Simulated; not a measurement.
# H_i (bond centre, by Se) in ZnSe (F-43m), charge −1, part 2 of 2

One charge state (−1) of a hydrogen interstitial in ZnSe (F-43m), run in a cell of 54 host atoms with 1 H put in.

Plane-wave PAW DFT, r2SCAN; relaxation and single points of a defect supercell at fixed charge in a uniform background.

So far: The structure; Relaxation, r2SCAN.

## (3) Single point on the relaxed structure

Level of this step: plane-wave PAW DFT, r2SCAN; single point of a charged defect supercell on the structure relaxed with r2SCAN; PAW set soft_1.

Defect states can disperse in a cell of this size, so the energy is taken again at a 2×2×2 shifted mesh, on the relaxed structure. This run also reports how far each state near the gap is spread.

The sampling is now a 2×2×2 shifted mesh.

File qm1.point/input.yaml:

```yaml
crystal:
  checkpoint: "../qm1.relax.run"
  host: checkpoint
total_charge: -1
basis:
  ecutwfc: 500
  xc_grid: 2
hamiltonian:
  xc: r2scan
  pseudopotentials: { kind: paw, paw: { folder: soft_1 } }
kpoints:
  mp_grid: { grid: [2, 2, 2], shift: [0.5, 0.5, 0.5] }
scf:
  occupations: { method: fermi_dirac, width: 0.01 }
  max_iter: 80
output:
  forces: true
  eigenvalues: true
  charged_corrections:
    epsilon: 7.48
    static_epsilon: 10.54
    defect_position: [0.375, 0.375, 0.541667]
  eigenstates: { localisation: true }
  populations: true
  band_densities: [{ bands: [v1, v1] }, { bands: [c1, c1] }]
  write_density: true
  write_potential: true
  volumetric_format: npy
  elf: true
checkpoint:
  read: "../qm1.relax.run"
  write: "../qm1.point.run"
  compress: false
  write_wavefunctions: false
  write_every: 100000
```

The run is started by

```
dft run input.yaml --threads 4 --pin off --max-ram 15073MiB --backend cpu --events-out ev --progress --plain --runs-dir out
```

Numbers of over 12 decimals in the logs are rounded to 6 here.

Output:

```text
[...]
crystal.checkpoint: the structure is that of <dir>, a `relax` run, at its step 21: its result, under r2scan at a charge of -1 e; 55 atoms read, 0 with a starting moment; crystal.structure_sha256 for this input is
[...]
Crystal: 55 atoms, lattice volume = 1227.092 Å³
Basis set: ecut = 500 eV, 30923 PW (Γ), exchange–correlation on 180×180×180 points (8 copies of the dense FFT grid, shifted against one another)
Bands: 455, of which v1, the nominal top of the filled ones, is band 379 counted from 1 (378 counted from 0)
Symmetry: 1 space group operations
[...]
k-points: 4 of 8 (time reversal used)
[...]
Stability of the state it starts from, as read at its close in the unpolarized treatment: not read negative (Ritz values of 1 − χ₀K, real part plus size of imaginary part, from 1.1 to 1.7, by its mixing steps under no symmetry)
[...]
SCF iter   8: F=-237755.671579 eV  HF=-237755.671579 eV  |F-HF|=7.34e-8  |Δ(HF+E_count)|=   2.22e-7  Δρ=2.92e-6  dr2=8.49e-8  dr2_τ=2.89e-9  ethr=1.32e-11  ⟨swp⟩=9.5  Hψ=13161  notcnv=0
SCF 1 converged in 8 iterations: F = -237755.671579 eV  dr2 = 8.49e-8
[...]
SCF converged after 8 iterations
Free energy (F): -237755.671579 eV
[...]
Internal energy: -237755.671579 eV  (E = F + TS)
E sigma→0 (E₀):  -237755.671579 eV
Fermi energy:    7.671928 eV
[...]
--- Forces (eV/Å), atoms counted from 1 ---
  atom   1  Zn    -0.02855223    -0.02849526    -0.02218478
  atom   2  Se     0.02574542     0.02549865     0.02690448
  [... 9 atoms left out ...]
  atom  12  Se     0.06142035     0.06067941     0.06092995
  [... 11 atoms left out ...]
  atom  24  Se     0.05959304     0.05483969     0.06187203
  [... 2 atoms left out ...]
  atom  27  Zn    -0.01963430    -0.01771071    -0.05605449
  atom  28  Se     0.06775971     0.07023874     0.05993622
  atom  29  Zn    -0.03097987    -0.02900025    -0.01849707
  atom  30  Se     0.09724210     0.09693948     0.08130514
  [... 2 atoms left out ...]
  atom  33  Zn    -0.01343784    -0.01772207    -0.03945935
  [... 11 atoms left out ...]
  atom  45  Zn    -0.01761823    -0.01421762    -0.03930348
  [... 1 atom left out ...]
  atom  47  Zn    -0.01642735    -0.03601079    -0.03397404
  [... 7 atoms left out ...]
  atom  55  H     -0.06509061    -0.06141467    -0.00295649
  max |Σ_I F_I| component: 4.62e-4 eV/Å
--- Charged-cell corrections in eV (Makov–Payne, q = -1.000 e, ε = 7.480 of the electrons, 10.540 with the ions) ---
[...]
E_corr1          = +0.259677  (monopole, q²α_M/2εL)
  F Makov-Payne    = n/a  (the rows are of the electrons' constant alone; dft place-levels tells what screens the charge)
[...]
--- Band table (eV) ---
[...]
[... further k-points left out ...]
--- Löwdin populations: 55 sites ---
  site symbol       q [e]
     0     Zn     10.7099
     1     Se     17.1193
  [... 9 atoms left out ...]
    11     Se     17.1150
  [... 11 atoms left out ...]
    23     Se     17.1151
  [... 2 atoms left out ...]
    26     Zn     10.6869
    27     Se     17.1373
    28     Zn     10.6861
    29     Se     17.0884
  [... 2 atoms left out ...]
    32     Zn     10.7022
  [... 11 atoms left out ...]
    44     Zn     10.7022
  [... 1 atom left out ...]
    46     Zn     10.7163
  [... 7 atoms left out ...]
    54      H      1.6639
  spilling = 0.006680 (of n_electrons = 758.000000)
--- Band densities, each state counted as filled ---
  window                                       electrons  max residual (eV)  cut levels
  bands: [v1, v1]                               2.000000             3.4e-9           0
  bands: [c1, c1]                               2.000000             4.7e-5           0
```

Run time: 4.9 min. Hardware: 4 threads of Arm Neoverse V2, shared host; peak memory 11 GiB; 19 min of CPU time.

The column dr2 measures how far the density is from self-consistency, as an energy; F and HF (Harris–Foulkes) agree once it is small.

Under r2SCAN at a 2×2×2 shifted mesh the largest force component on this structure is 0.10 eV/Å.

States next to the filling edge at the first k-point, on the run's own zero (eigenstates.tsv). The participation number counts the atoms that a state is spread over, of 55; bands count from 0.

```tsv
spin	band	energy (eV)	occupation	participation	largest share on	share
both	373	5.724	2.00	18.9	Se28	0.16
both	374	5.771	2.00	42.3	Se26	0.04
both	375	5.822	2.00	30.1	Se26	0.12
both	376	6.178	2.00	41.1	Se26	0.04
both	377	6.203	2.00	35.8	Se28	0.06
both	378	6.382	2.00	11.8	H55	0.23
both	379	8.738	0.00	51.8	Zn51	0.03
both	380	9.343	0.00	51.6	Zn29	0.03
both	381	9.539	0.00	50.9	Zn49	0.03
both	382	9.752	0.00	43.1	Zn5	0.05
both	383	9.757	0.00	39.4	Zn17	0.05
```

Under r2SCAN at the first k-point of a 2×2×2 shifted mesh, the highest filled state is spread over 12 of 55 atoms, and the lowest empty one, 2.36 eV above it, is spread over 52 of 55 atoms.

Valence electrons by atom (Löwdin), nearest atoms first, with the excess over far atoms of the same element, which can also hold differences between inequivalent host sites (the log counts sites from 0):

```tsv
atom	distance from the centre (Å)	electrons	excess
Zn29	1.10	10.686	-0.025
Se28	1.40	17.137	0.018
H55	2.14	1.664	-
Zn27	2.57	10.687	-0.024
Se30	2.90	17.088	-0.030
Se24	3.17	17.115	-0.004
Se12	3.18	17.115	-0.004
Zn45	3.19	10.702	-0.009
```

Smooth density of the highest filled band in the ac plane at fractional y = 0.375, through the centre, with atoms of Zn and Se within 0.45 Å of it.

Ten steps, logarithmic in the rise over the least value, from '0' (0.000 Å⁻³) to '9' (0.058 Å⁻³), each cell a mean:
```
4211111111143123444322210112222224
3221000001122222222211110011111233
5432000001123343211100011111111234
5431110001233455432100123221101124
2335653201456556543210133322110012
1367886421367754554321123222211100
1468997533237886433321001222222210
1245666421663677631212210122222343
2111122225775235431111110011111123
1110245554642321111001000011000000
1331256775323442100001110111100000
2455425776336776310011221122210112
3367752465347998521111343234321123
4446886246536999632322244324432124
4434787523414788534432223433432113
3332356544664455334543421222222123
3222013334555332123443541111111013
0111000011122210001232221111000000
0011000001355543100112222211000000
1111110002468886421012344321100000
1111221001357877531001244432210000
1111111111124544320001123223321000
0122110001112345543211000134432100
1011111000132345554312100134442123
```
Columns run along a (12.0 Å), rows up along c (12.0 Å). Atoms in or near the plane, at fractional coordinates: Zn at (0.00, 0.00), Se at (0.09, 0.08), Zn at (0.00, 0.33), Zn at (0.00, 0.67), Zn at (0.34, 0.99), Se at (0.41, 0.10), Se at (0.41, 0.74), Zn at (0.66, 0.00), Se at (0.75, 0.08), Zn at (0.68, 0.33), Se at (0.75, 0.42), Zn at (0.66, 0.67), Se at (0.74, 0.75).

Smooth density of the lowest empty band in the ac plane at fractional y = 0.375, through the centre, with atoms of Zn and Se within 0.45 Å of it.

Ten even steps from '0' (0.16 × 1e-3 Å⁻³) to '9' (6.41 × 1e-3 Å⁻³), each cell a mean:
```
1231000012111110000021124310000121
1232100012211111000012224421000011
0011110000110000000000011111000000
1221000000012210000000023310000000
3675200000126885100110049973001100
1465410011124659710232127998301321
2123420012211248930233312699401343
2210110001232113421122232123201322
1221000000122100000132224310000221
1221000000001100000123334421000122
0000000000000000000001111110000000
1210000000000000000000012210000000
2553100000001111100000027863100000
1465410001000123320011015988300111
1124520011110013431012211478510222
2111210012221001221011121123200222
2232100001232100000011122321001222
2233100000111100000001112432111233
1111100000011000000000001122211111
1221000000012211000000012110111100
2697410000024544210110026763011210
1499841011113657731222115887301331
2137862012211269841133311488510233
2211231112121002310111232123300112
```
Columns run along a (12.0 Å), rows up along c (12.0 Å). Atoms in or near the plane, at fractional coordinates: Zn at (0.00, 0.00), Se at (0.09, 0.08), Zn at (0.00, 0.33), Zn at (0.00, 0.67), Zn at (0.34, 0.99), Se at (0.41, 0.10), Se at (0.41, 0.74), Zn at (0.66, 0.00), Se at (0.75, 0.08), Zn at (0.68, 0.33), Se at (0.75, 0.42), Zn at (0.66, 0.67), Se at (0.74, 0.75).

Valence density in the ac plane at fractional y = 0.375, through the centre, with atoms of Zn and Se within 0.45 Å of it. It is the smooth field of the valence electrons, not physical close to the nuclei.

Values in units of 1e0 e/Å³, 13 rows by 16 columns, each cell a mean:
```
2.9 0.3 0.1 0.1 0.7 6.0 1.0 0.1 0.1 0.4 3.9 0.9 0.2 0.1 0.2 2.0
0.5 0.4 0.1 0.0 0.1 0.4 0.4 0.1 0.0 0.1 0.3 0.5 0.2 0.1 0.0 0.2
0.8 2.1 0.6 0.1 0.1 0.6 3.2 1.1 0.2 0.1 0.3 1.7 2.5 0.3 0.1 0.2
0.6 1.4 0.9 0.4 0.2 0.4 3.6 3.1 0.5 0.7 1.0 0.8 2.5 0.8 0.4 1.2
2.9 0.3 0.2 0.3 1.4 1.0 0.3 0.3 0.3 0.9 5.8 0.9 0.3 0.2 0.3 4.2
0.6 0.2 0.1 0.1 0.4 0.7 0.3 0.1 0.0 0.1 0.4 0.5 0.2 0.0 0.1 0.3
0.7 1.1 0.3 0.2 0.2 0.3 0.7 0.5 0.1 0.1 0.2 0.9 1.0 0.2 0.1 0.2
0.6 2.4 1.1 0.5 1.0 0.6 0.9 1.8 0.6 0.3 0.3 1.0 3.6 0.9 0.3 0.3
2.8 0.4 0.4 0.2 0.4 0.5 0.3 0.5 0.5 0.6 4.6 1.4 0.5 0.5 0.4 3.5
1.5 0.3 0.1 0.0 0.1 0.1 0.1 0.1 0.1 0.1 1.3 1.3 0.2 0.1 0.1 0.6
0.5 0.6 0.2 0.0 0.1 0.5 1.0 0.4 0.1 0.0 0.2 0.6 0.4 0.1 0.0 0.1
0.6 3.5 1.5 0.2 0.1 0.5 4.8 3.3 0.4 0.2 0.3 1.3 3.6 0.7 0.2 0.2
1.4 0.8 0.9 0.4 1.1 2.5 0.7 0.8 0.5 1.2 3.6 0.6 1.2 0.7 0.5 2.8
```
Columns run along a (12.0 Å), rows up along c (12.0 Å). Atoms in or near the plane, at fractional coordinates: Zn at (0.00, 0.00), Se at (0.09, 0.08), Zn at (0.00, 0.33), Zn at (0.00, 0.67), Zn at (0.34, 0.99), Se at (0.41, 0.10), Se at (0.41, 0.74), Zn at (0.66, 0.00), Se at (0.75, 0.08), Zn at (0.68, 0.33), Se at (0.75, 0.42), Zn at (0.66, 0.67), Se at (0.74, 0.75).

From the caveats of place-levels on the r2SCAN run of this state at a 2×2×2 shifted mesh, each cut to its opening words:

- charge −1: it parts from the run at its places by a charge that spreads by about 1.9 Å along one vector (1.7 Å or more is wide), by its potential at epsilon 7.48, taken [...]
- charge −1: its displacements don't fall off away from the defect: farther atoms stand 0.025 Å off the host's places

## (4) Summary of results

| Quantity | Value |
| --- | --- |
| charge | −1 |
| total moment | none, the run has no spin polarisation |
| energy gained in the first finished relaxation of this state as set up | 5.32 eV, from the start as set up |
| largest displacement from the places given at the start | 2.13 Å |
| neighbours of H55 | Zn 1.69, Zn 1.77, Zn 2.59, Zn 2.60, Se 2.85, Se 2.85 Å |
| highest filled state at the first k-point | spread over 12 of 55 atoms |
| lowest empty state at the first k-point | 2.36 eV above it, spread over 52 of 55 atoms |

**Reading.** At charge −1 the cell relaxes by 5.32 eV from its start (a figure that depends in part on that start) in its first finished relaxation; after the last one (r2SCAN) atoms stand up to 2.13 Å from the places given at the start; at the first k-point the highest filled state is spread over 12 of 55 atoms and the lowest empty one lies 2.36 eV above it. place-levels (r2SCAN) holds charge −1 at 0 μB, and puts (0/−1) at 0.68 eV (no change of the lowest state) above the valence top, with a gap of 1.86 eV. The energy fell by 5.316 eV from the randomly displaced start; against the sites as typed, H55 ends farthest off, by 2.13 Å, once the mean shift is taken out. H55 ends 2.14 Å from where it was put, so the defect's name tells the start alone. Against a neutral run at the same places, place-levels reads the difference in charge as wide (1.90 Å where it is widest against the cell, wide from 1.70 Å); the carrier so read can be that of either run. Keep in mind: r2SCAN makes the gap too small and tends to spread out bound carriers.

[Logs are printed without paths, hosts, clocks, repeated set-up lines and the standing remarks that a program may print on its own settings, such as how far it seeks lower states.]

[Hosts, paths, dates, database ids (printed as entryN), source tags and the programs' standing remarks are cut or masked in the printed files.]

[A defect's name tells the site on which it was built; relaxed atoms can leave that site.]

[For some hosts the program warned that the k-mesh of the response run may be too coarse for force constants and the static dielectric constant; such warnings are not shown here.]
